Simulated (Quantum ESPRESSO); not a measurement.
# Nd2O3: which magnetic order is lowest

Aim: find out which collinear order of Nd2O3 costs least.

Program: Quantum ESPRESSO 7.5. Level of theory: PBE with U = 3.6 eV on Nd f (atomic projectors); plane waves with SSSP 1.3 efficiency PBE potentials, no spin-orbit coupling. Results are calculated unless marked as measured.

This is a report of a sequence of runs, with most program output left out.

**1. The starting structure**

The structure is trigonal, space group P-3m1 (No. 164). The conventional cell has a = 3.847 Å, b = 3.847 Å, c = 6.020 Å, α = 90.00°, β = 90.00°, γ = 120.00°. Nearest to Nd lie 7 O at 2.31 to 2.68 Å. O has 4 Nd at 2.31 to 2.39 Å nearest. O has 6 Nd at 2.68 Å nearest. Farther neighbours and most contacts between anions are not listed.

The cell comes from Materials Project 2023-11-01, a database of computed structures, and need not be the stable phase.

**2. Start 1: ferro ++**

The signs are those of the starting moments on the seeded atoms, the atoms that are given a moment.

File pw.in:

```
&CONTROL
  calculation = 'scf'
  prefix = 'pwscf'
  outdir = './tmp'
  pseudo_dir = './pseudo'
  disk_io = 'nowf'
/
&SYSTEM
  ibrav = 0
  nat = 5
  ntyp = 2
  ecutwfc = 55
  ecutrho = 440
  nbnd = 35
  occupations = 'smearing'
  smearing = 'fd'
  degauss = 0.00734986
  nspin = 2
  starting_magnetization(1) = 0.2143
  starting_magnetization(2) = 0
/
&ELECTRONS
  conv_thr = 1d-08
  electron_maxstep = 150
  mixing_beta = 0.3
/
ATOMIC_SPECIES
Nd    144.2420 Nd.paw.z_14.atompaw.wentzcovitch.v1.2.upf
O      15.9990 O.pbe-n-kjpaw_psl.0.1.UPF
CELL_PARAMETERS angstrom
   3.8471623259    0.0000000000    0.0000000000
  -1.9235811630    3.3317403067    0.0000000000
   0.0000000000    0.0000000000    6.0204154300
ATOMIC_POSITIONS crystal
Nd      0.6666666700    0.3333333300    0.7521399400
Nd      0.3333333300    0.6666666700    0.2478600600
O       0.6666666700    0.3333333300    0.3548371600
O       0.3333333300    0.6666666700    0.6451628400
O       0.0000000000    0.0000000000    0.0000000000
K_POINTS automatic
6 6 6 0 0 0
HUBBARD {atomic}
U Nd-4f 3.6000
```

Launch:

```bash
OMP_NUM_THREADS=1 mpirun -n 4 pw.x -nk 4 -in pw.in > pw.out
```

Run time: 6 min. Hardware: 4 MPI ranks of Arm Neoverse V1, shared host; peak memory 1.3 GiB.

Spin moment in the atom's sphere by atom:

```
atom  spin moment in the atom's sphere (μB)
 Nd1                                   2.90
 Nd2                                   2.90
  O3                                  -0.06
  O4                                  -0.06
  O5                                  -0.07
```

Read from the output:

```
smearing term TS       : 0.2354 eV
magnetization          : 6 μB
absolute magnetization : 6.37 μB
final state            : ferromagnetic
```

**3. Run 2 (antiferro +−)**

File pw.in:

```
&CONTROL
  calculation = 'scf'
  prefix = 'pwscf'
  outdir = './tmp'
  pseudo_dir = './pseudo'
  disk_io = 'nowf'
/
&SYSTEM
  ibrav = 0
  nat = 5
  ntyp = 3
  ecutwfc = 55
  ecutrho = 440
  nbnd = 32
  occupations = 'smearing'
  smearing = 'fd'
  degauss = 0.00734986
  nspin = 2
  starting_magnetization(1) = 0.2143
  starting_magnetization(2) = -0.2143
  starting_magnetization(3) = 0
/
&ELECTRONS
  conv_thr = 1d-08
  electron_maxstep = 150
  mixing_beta = 0.3
/
ATOMIC_SPECIES
Nd1   144.2420 Nd.paw.z_14.atompaw.wentzcovitch.v1.2.upf
Nd2   144.2420 Nd.paw.z_14.atompaw.wentzcovitch.v1.2.upf
O      15.9990 O.pbe-n-kjpaw_psl.0.1.UPF
CELL_PARAMETERS angstrom
   3.8471623259    0.0000000000    0.0000000000
  -1.9235811630    3.3317403067    0.0000000000
   0.0000000000    0.0000000000    6.0204154300
ATOMIC_POSITIONS crystal
Nd1     0.6666666700    0.3333333300    0.7521399400
Nd2     0.3333333300    0.6666666700    0.2478600600
O       0.6666666700    0.3333333300    0.3548371600
O       0.3333333300    0.6666666700    0.6451628400
O       0.0000000000    0.0000000000    0.0000000000
K_POINTS automatic
6 6 6 0 0 0
HUBBARD {atomic}
U Nd1-4f 3.6000
U Nd2-4f 3.6000
```

It took 8.5 min on 4 MPI ranks; peak memory 1.3 GiB; 34 min of CPU time.

Spin moment in the atom's sphere by atom:

```
atom  spin moment in the atom's sphere (μB)
 Nd1                                   2.87
 Nd2                                  -2.87
  O3                                   0.02
  O4                                  -0.02
  O5                                   0.01
```

Read from the output:

| Quantity | Value |
| --- | --- |
| smearing term TS | 3.44e-7 eV |
| magnetization | 0 μB |
| absolute magnetization | 6.13 μB |
| final state | antiferromagnetic |

**4. Run 3 (no spin polarisation)**

File pw.in:

```
&CONTROL
  calculation = 'scf'
  prefix = 'pwscf'
  outdir = './tmp'
  pseudo_dir = './pseudo'
  disk_io = 'nowf'
/
&SYSTEM
  ibrav = 0
  nat = 5
  ntyp = 2
  ecutwfc = 55
  ecutrho = 440
  nbnd = 32
  occupations = 'smearing'
  smearing = 'fd'
  degauss = 0.00734986
/
&ELECTRONS
  conv_thr = 1d-08
  electron_maxstep = 150
  mixing_beta = 0.3
/
ATOMIC_SPECIES
Nd    144.2420 Nd.paw.z_14.atompaw.wentzcovitch.v1.2.upf
O      15.9990 O.pbe-n-kjpaw_psl.0.1.UPF
CELL_PARAMETERS angstrom
   3.8471623259    0.0000000000    0.0000000000
  -1.9235811630    3.3317403067    0.0000000000
   0.0000000000    0.0000000000    6.0204154300
ATOMIC_POSITIONS crystal
Nd      0.6666666700    0.3333333300    0.7521399400
Nd      0.3333333300    0.6666666700    0.2478600600
O       0.6666666700    0.3333333300    0.3548371600
O       0.3333333300    0.6666666700    0.6451628400
O       0.0000000000    0.0000000000    0.0000000000
K_POINTS automatic
6 6 6 0 0 0
HUBBARD {atomic}
U Nd-4f 3.6000
```

Run time: 3.7 min. Hardware: 4 MPI ranks; peak memory 1.2 GiB.

This step gave:

- smearing term TS: 0.5005 eV
- final state: non-magnetic (no spin polarisation)

**5. What a mistake does**

As a test, an input with a fault in it is run.

Edit pw.in of step 4 so:

```diff
@@ -13,6 +13,8 @@
   ecutrho = 440
-  nbnd = 32
+  nbnd = 35
   occupations = 'smearing'
   smearing = 'fd'
-  degauss = 0.00734986
+  nspin = 2
+  starting_magnetization(1) = 0.2143
+  starting_magnetization(2) = 0
 /
@@ -20,3 +22,3 @@
   conv_thr = 1d-08
-  electron_maxstep = 150
+  electron_maxstep = 50
   mixing_beta = 0.3
```

Elapsed: 0.5 s, on 4 MPI ranks; peak memory 0.05 GiB.

The program refused the input before any cycle.

The program's message: “set_occupations (1): smearing requires a value for gaussian broadening (degauss)”

The fault put into the input: smearing without a width.

**6. Energies of the orders**

An order is kept where moments of 0.15 μB or more survive with the typed signs; meshes match where a doubled cell samples the same k points as the first cell.

Orders:

```
               start        final state  typed order kept  energy over the lowest (meV a seeded atom)  largest site moment (μB)  net moment (μB a cell of the first run)  mesh matched  CPU time (s)
            ferro ++      ferromagnetic               yes                                        1290                     2.897                                        6           yes          1433
        antiferro +-  antiferromagnetic               yes                                           0                     2.872                                        0           yes          2028
no spin polarisation       non-magnetic                 -                                        4242                         0                                        0           yes         884.5
```

**7. Fillings of the first corrected shells**

| start | type | spin | occupation numbers |
| --- | --- | --- | --- |
| ferro ++ | Nd | up | 0.025 0.025 0.047 0.531 0.531 0.996 0.999 |
| ferro ++ | Nd | down | 0.011 0.013 0.013 0.013 0.016 0.016 0.036 |
| ferro ++ | Nd | up | 0.025 0.025 0.047 0.531 0.531 0.996 0.999 |
| ferro ++ | Nd | down | 0.011 0.013 0.013 0.013 0.016 0.016 0.036 |
| antiferro +- | Nd1 | up | 0.019 0.019 0.020 0.045 0.998 0.999 0.999 |
| antiferro +- | Nd1 | down | 0.011 0.014 0.014 0.016 0.016 0.016 0.037 |
| antiferro +- | Nd2 | up | 0.012 0.012 0.012 0.014 0.017 0.017 0.037 |
| antiferro +- | Nd2 | down | 0.015 0.023 0.023 0.052 0.998 0.998 1.000 |

**8. What came out**

```yaml
moments_largest_by_run: 2.90, 2.87, 0 μB
spread_of_the_energies_of_the_runs_with_moments: 1290 meV a seeded atom
```

**Reading.** Under a U these runs seem to end in unlike orbital states: the fillings of their corrected shells differ, or their energies lie too far apart for exchange alone. The differences are then no exchange energies, and the ranking says little of the magnetic order. Seeding all runs from one set of occupation matrices is the usual remedy. Open 4f shells have many stationary orbital fillings, so the state need not be the lowest, and spin-only moments miss the orbital part. Energies are free energies at an electronic temperature of 1160 K, which lowers moments and differences where the moments are itinerant.

[Logs and program files are shortened in this print: banners, set-up blocks, solver, clock and traceback lines can be left out without a mark of their own.]

[Logs are printed without paths, hosts, clocks, repeated set-up lines and the standing remarks that a program may print on its own settings, such as how far it seeks lower states.]

[Hosts, paths, dates, database ids (printed as entryN), source tags and the programs' standing remarks are cut or masked in the printed files.]

[Where a cell is said to come from a database of computed structures, the database is the Materials Project.]
